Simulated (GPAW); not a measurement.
# AgCl (Chlorargyrite): dielectric function, part 2 of 2

What do local fields and a kernel do to the response of AgCl (Chlorargyrite)?

GPAW 26.7.0; LDA and many-body steps on it, plane waves.

So far. Step 4 (ALDA response): The static value is 5.46. Step 5 (RPA response, local-field cutoff (10×10×10 mesh, 54 …): The static value is 5.72.

The database entry behind the starting cell differs from later determinations by our own check (an axis about 1.4 % short against later determinations), so it need not match the best structure at ambient conditions.

**7. RPA response, scissors (10×10×10 mesh, 54 bands, screening to 50 eV, broadening 0.2 eV)**

Level of this step: linear response, RPA, on LDA, plane waves, PAW (GPAW).

run.py

```python
import json
import numpy as np
from gpaw.mpi import world
from gpaw.response.df import DielectricFunction

df = DielectricFunction('full.gpw',
    ecut=50,
    nbands=54,
    eta=0.2,
    frequencies={'type': 'nonlinear', 'domega0': 0.05, 'omega2': 10.0},
    intraband=False,
    eshift=1.5,
    txt='df.txt')
res = {'optical': {}, 'eels': []}
for d in 'x':
    y0, y = df.get_dielectric_function(direction=d, xc='RPA', filename=None)
    res['optical'][d] = [y0.real, y0.imag, y.real, y.imag]
res['w'] = df.get_frequencies()
for q_c in []:
    res['eels'].append(df.get_eels_spectrum(q_c=q_c, xc='RPA', filename=None))

if world.rank == 0:
    with open('result.json', 'w') as f:
        json.dump(res, f, default=lambda x: x.tolist())
```

Launch:

```sh
$ mpirun -n 4 gpaw python run.py
```

Numbers of over 12 decimals in the logs are rounded to 6 here.

Output:

```text
Using integrator: PointIntegrator
NonLinearFrequencyDescriptor(from 0.000 to 108.559 eV, 396 points)
Nonperiodic BCs:  [False False False]
Using integrator: PointIntegrator
NonLinearFrequencyDescriptor(from 0.000 to 108.559 eV, 396 points)
Nonperiodic BCs:  [False False False]

Calculating chi0 body with:
    Ground state adapter containing:
    Number of spins: 1
    Number of kpoints: 1000
    Number of irreducible kpoints: 47
    Number of completely occupied states: 12
    Number of partially occupied states: 12
    Occupied states memory: 1.46484375 M / cpu

[...]
Ground state adapter containing:
    Number of spins: 1
    Number of kpoints: 1000
    Number of irreducible kpoints: 47
    Number of completely occupied states: 12
    Number of partially occupied states: 12
    Occupied states memory: 1.46484375 M / cpu

    Linear response parametrization:
    Number of frequency points: 396
    Planewave cutoff: 50.0
    Number of bands: 54
    Number of planewaves: 27
    Broadening (eta): 0.2
Integrating chi0 head and wings.

Symmetries of q_c:
    Direct symmetries (Uq -> q): 48
    Indirect symmetries (TUq -> q): 0
In total 48 allowed symmetries.

  [... matrices ...]
47 groups of equivalent kpoints. 95.3% reduction.

Integral kind: spectral function wings
```

It took 4.2 s on 4 MPI ranks of Intel Xeon 6975P-C (Granite Rapids), shared host; peak memory 1 GiB; 16 s of CPU time.

Numbers from this step:

```
ε at zero frequency           : 4.500
the same without local fields : 4.791
```

The static value is 4.50.

The ε₂ has structure finer than the step of the table below, so its rows give means over 1 eV, whole bins alone (the curve runs from 0 to 39.8 eV). Peaks (eV: height): xx, no local fields 6.0: 7.57, 9.6: 5.39; xx, local fields 6.0: 7.38, 9.6: 4.38.

RPA, broadening 0.2 eV. Table of ε₂ by photon energy; means over each step:

| photon energy (eV) | xx, no local fields | xx, local fields |
| --- | --- | --- |
| 1 | 0.0302 | 0.0290 |
| 2 | 0.0726 | 0.0703 |
| 3 | 0.163 | 0.160 |
| 4 | 0.775 | 0.784 |
| 5 | 3.44 | 3.52 |
| 6 | 6.72 | 6.58 |
| 7 | 5.00 | 4.73 |
| 8 | 3.95 | 3.54 |
| 9 | 4.05 | 3.36 |
| 10 | 4.97 | 4.02 |
| 11 | 3.93 | 3.11 |
| 12 | 3.32 | 2.68 |
| 13 | 2.81 | 1.98 |
| 14 | 2.37 | 2.04 |
| 15 | 1.48 | 1.56 |
| 16 | 1.14 | 1.14 |
| 17 | 1.12 | 0.990 |
| 18 | 0.922 | 0.750 |
| 19 | 0.927 | 0.658 |
| 20 | 0.917 | 0.663 |
| 21 | 0.852 | 0.686 |
| 22 | 0.598 | 0.825 |
| 23 | 0.477 | 0.698 |
| 24 | 0.416 | 0.557 |
| 25 | 0.340 | 0.508 |
| 26 | 0.359 | 0.501 |
| 27 | 0.359 | 0.470 |
| 28 | 0.325 | 0.406 |
| 29 | 0.332 | 0.469 |
| 30 | 0.260 | 0.450 |
| 31 | 0.281 | 0.482 |
| 32 | 0.266 | 0.397 |
| 33 | 0.263 | 0.294 |
| 34 | 0.243 | 0.244 |
| 35 | 0.234 | 0.225 |
| 36 | 0.202 | 0.162 |
| 37 | 0.174 | 0.146 |
| 38 | 0.138 | 0.134 |
| 39 | 0.121 | 0.124 |

**8. RPA response, q off the mesh (10×10×10 mesh, 54 bands, screening to 30 eV, broadening 0.2 eV)**

Changes to run.py since step 7:

```diff
@@ -6,3 +6,3 @@
 df = DielectricFunction('full.gpw',
-    ecut=50,
+    ecut=30,
     nbands=54,
@@ -11,3 +11,2 @@
     intraband=False,
-    eshift=1.5,
     txt='df.txt')
@@ -18,3 +17,3 @@
 res['w'] = df.get_frequencies()
-for q_c in []:
+for q_c in [[0.137, 0, 0]]:
     res['eels'].append(df.get_eels_spectrum(q_c=q_c, xc='RPA', filename=None))
```

Launch:

```sh
$ mpirun -n 4 gpaw python run.py
```

Output:

```text
Using integrator: PointIntegrator
NonLinearFrequencyDescriptor(from 0.000 to 108.559 eV, 396 points)
Nonperiodic BCs:  [False False False]
Using integrator: PointIntegrator
NonLinearFrequencyDescriptor(from 0.000 to 108.559 eV, 396 points)
Nonperiodic BCs:  [False False False]

Calculating chi0 body with:
    Ground state adapter containing:
    Number of spins: 1
    Number of kpoints: 1000
    Number of irreducible kpoints: 47
    Number of completely occupied states: 12
    Number of partially occupied states: 12
    Occupied states memory: 1.46484375 M / cpu

[...]
Number of frequency points: 396
    Planewave cutoff: 30.0
    Number of bands: 54
    Number of planewaves: 15
    Broadening (eta): 0.2
    comm.size: 4
    kncomm.size: 4
    blockcomm.size: 1

    Memory estimate of potentially large arrays:
        chi0_wGG: 1.359558 M / cpu
Integrating chi0 body.

Symmetries of q_c:
    Direct symmetries (Uq -> q): 6
    Indirect symmetries (TUq -> q): 0
In total 6 allowed symmetries.

  [... matrices ...]
220 groups of equivalent kpoints. 78.0% reduction.

Integral kind: spectral function

--- the script ended with ---
ValueError: Requested k-point is not on the grid. Please check that your q-points of interest are commensurate with the k-point grid.
```

It took 14 s on 4 MPI ranks; peak memory 1 GiB.

The run stopped with an error after 14 s.

The program's words: ValueError: Requested k-point is not on the grid. Please check that your q-points of interest are commensurate with the k-point grid.

The fault put into this input: q off the mesh.

**9. The runs together**

Times are wall times on 4 MPI ranks of Intel Xeon 6975P-C (Granite Rapids), shared host, good to a factor of about two.

| run | ε(0) | without local fields | time |
| --- | --- | --- | --- |
| RPA response | 5.37 | 5.72 | 12 s |
| ALDA response | 5.46 | 5.72 | 6.1 s |
| RPA response, local-field cutoff (10×10×10 mesh, 54 bands, screening to 5 eV, broadening 0.2 eV) | 5.72 | 5.72 | 5 s |
| RPA response, fewer bands (10×10×10 mesh, 17 bands, screening to 50 eV, broadening 0.2 eV) | 5.14 | 5.41 | 3.7 s |
| RPA response, scissors (10×10×10 mesh, 54 bands, screening to 50 eV, broadening 0.2 eV) | 4.50 | 4.79 | 4.2 s |

**10. Results**

| Item | Value |
| --- | --- |
| RPA response | ε(0) 5.37 |
| ALDA response | ε(0) 5.46 |
| RPA response, local-field cutoff (10×10×10 mesh, 54 bands, screening to 5 eV, broadening 0.2 eV) | ε(0) 5.72 |
| RPA response, fewer bands (10×10×10 mesh, 17 bands, screening to 50 eV, broadening 0.2 eV) | ε(0) 5.14 |
| RPA response, scissors (10×10×10 mesh, 54 bands, screening to 50 eV, broadening 0.2 eV) | ε(0) 4.50 |

In the optical limit the electronic ε(0) is 5.37, against 5.72 without local fields. ALDA response: ε(0) = 5.46. RPA response, local-field cutoff (10×10×10 mesh, 54 bands, screening to 5 eV, broadening 0.2 eV): ε(0) = 5.72. RPA response, fewer bands (10×10×10 mesh, 17 bands, screening to 50 eV, broadening 0.2 eV): ε(0) = 5.14. RPA response, scissors (10×10×10 mesh, 54 bands, screening to 50 eV, broadening 0.2 eV): ε(0) = 4.50. ε(0) converges slowly with a Γ-centred mesh, and this one is not shown settled. Unless a shift is named, the levels are those of the density functional, and only a kernel with a long-range part can bind an exciton.

[Paths, hosts, dates, memory and timing lines, banners, echoed tables and standing remarks are left out of the program output.]

[Logs are printed without paths, hosts, clocks, repeated set-up lines and the standing remarks that a program may print on its own settings, such as how far it seeks lower states.]

[Runs of the session that timed out or met a known fault of the program may be left out.]

[Hosts, paths, dates, database ids (printed as entryN), source tags and the programs' standing remarks are cut or masked in the printed files.]
